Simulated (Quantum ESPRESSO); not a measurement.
Wannier-interpolated electron–phonon scattering in TiC (Fm-3m). Symmetry: Fm-3m, No. 225, cubic system. The conventional cell has a = 4.333 Å, b = 4.333 Å, c = 4.333 Å, α = 90.00°, β = 90.00°, γ = 90.00°. Nearest to Ti lie 6 C at 2.17 Å. Nearest to C lie 6 Ti at 2.17 Å. Farther neighbours are not listed. The calculation used DFT PBE, scalar-relativistic, plane waves, PseudoDojo 0.4.1 norm-conserving pseudopotentials in Quantum ESPRESSO 7.5, with cutoff 1142.9 eV, cold occupations, smearing width 0.2721 eV, n Wannier 10, projections Ti: s;d, C: s;p, frozen window top 2.5 eV over the Fermi level, coarse k mesh 9×9×9, 3×3×3 q-mesh, 9×9×9 k-mesh, fine q mesh 16×16×16, fine mesh 32×32×32, delta width 0 eV; 0 is adaptive, window 0.32 eV, temperatures (150, 200, 273, 300, 400, 500) K in one of its runs. The Wannier functions, band error are 10 functions; 5 meV r.m.s., the coupling constant λ, fine k 32×32×32, q 16×16×16, width 0.1 eV, window 0.41 eV is 0.213 and the ħω_log is 48.4 meV. The Tc at μ* = 0.13, Allen–Dynes is under 1 mK, the resistivity at 300 K, 20×20×20 is 24.1 μΩ cm and the resistivity at 300 K, 26×26×26 is 21.9 μΩ cm. The resistivity at 300 K, 32×32×32 is 17.7 μΩ cm. It took 15 runs, 1.9 h in all on 8 MPI ranks of Arm Neoverse N1, shared host (the runs of this entry). The last refinement of the mesh moved the resistivity by 19 %, so it is not converged, and no rank of the meshes against a measured value means much. N(E_F) runs from 0.15 to 0.20 states/eV a spin over these sums; λ is quoted for fine k 32×32×32, q 16×16×16, width 0.1 eV, and it is not converged. Between 150 and 500 K the resistivity rises by a factor of 2.86, against 3.33 for a straight line through the origin; phonon scattering should fall faster than that line on cooling, so the temperature dependence is not converged. The q mesh of ph.x (3×3×3), the k mesh and smearing of the ground state (9×9×9) and EPW's coarse k mesh (9×9×9) were not varied. Only scattering by harmonic phonons counts; impurities, grain boundaries and thermal expansion are left out, and μ* is typed.

```
Ti C
1.0
     0.00000    2.16655    2.16655
     2.16655    0.00000    2.16655
     2.16655    2.16655    0.00000
Ti C
1 1
Direct
  0.00000 0.00000 0.00000
  0.50000 0.50000 0.50000
```

[The logs of pw.x and epw.x are selected lines.]

[Logs are printed without paths, hosts, clocks, repeated set-up lines and the standing remarks that a program may print on its own settings, such as how far it seeks lower states.]

[Hosts, paths, dates, database ids (printed as entryN), source tags and the programs' standing remarks are cut or masked in the printed files.]
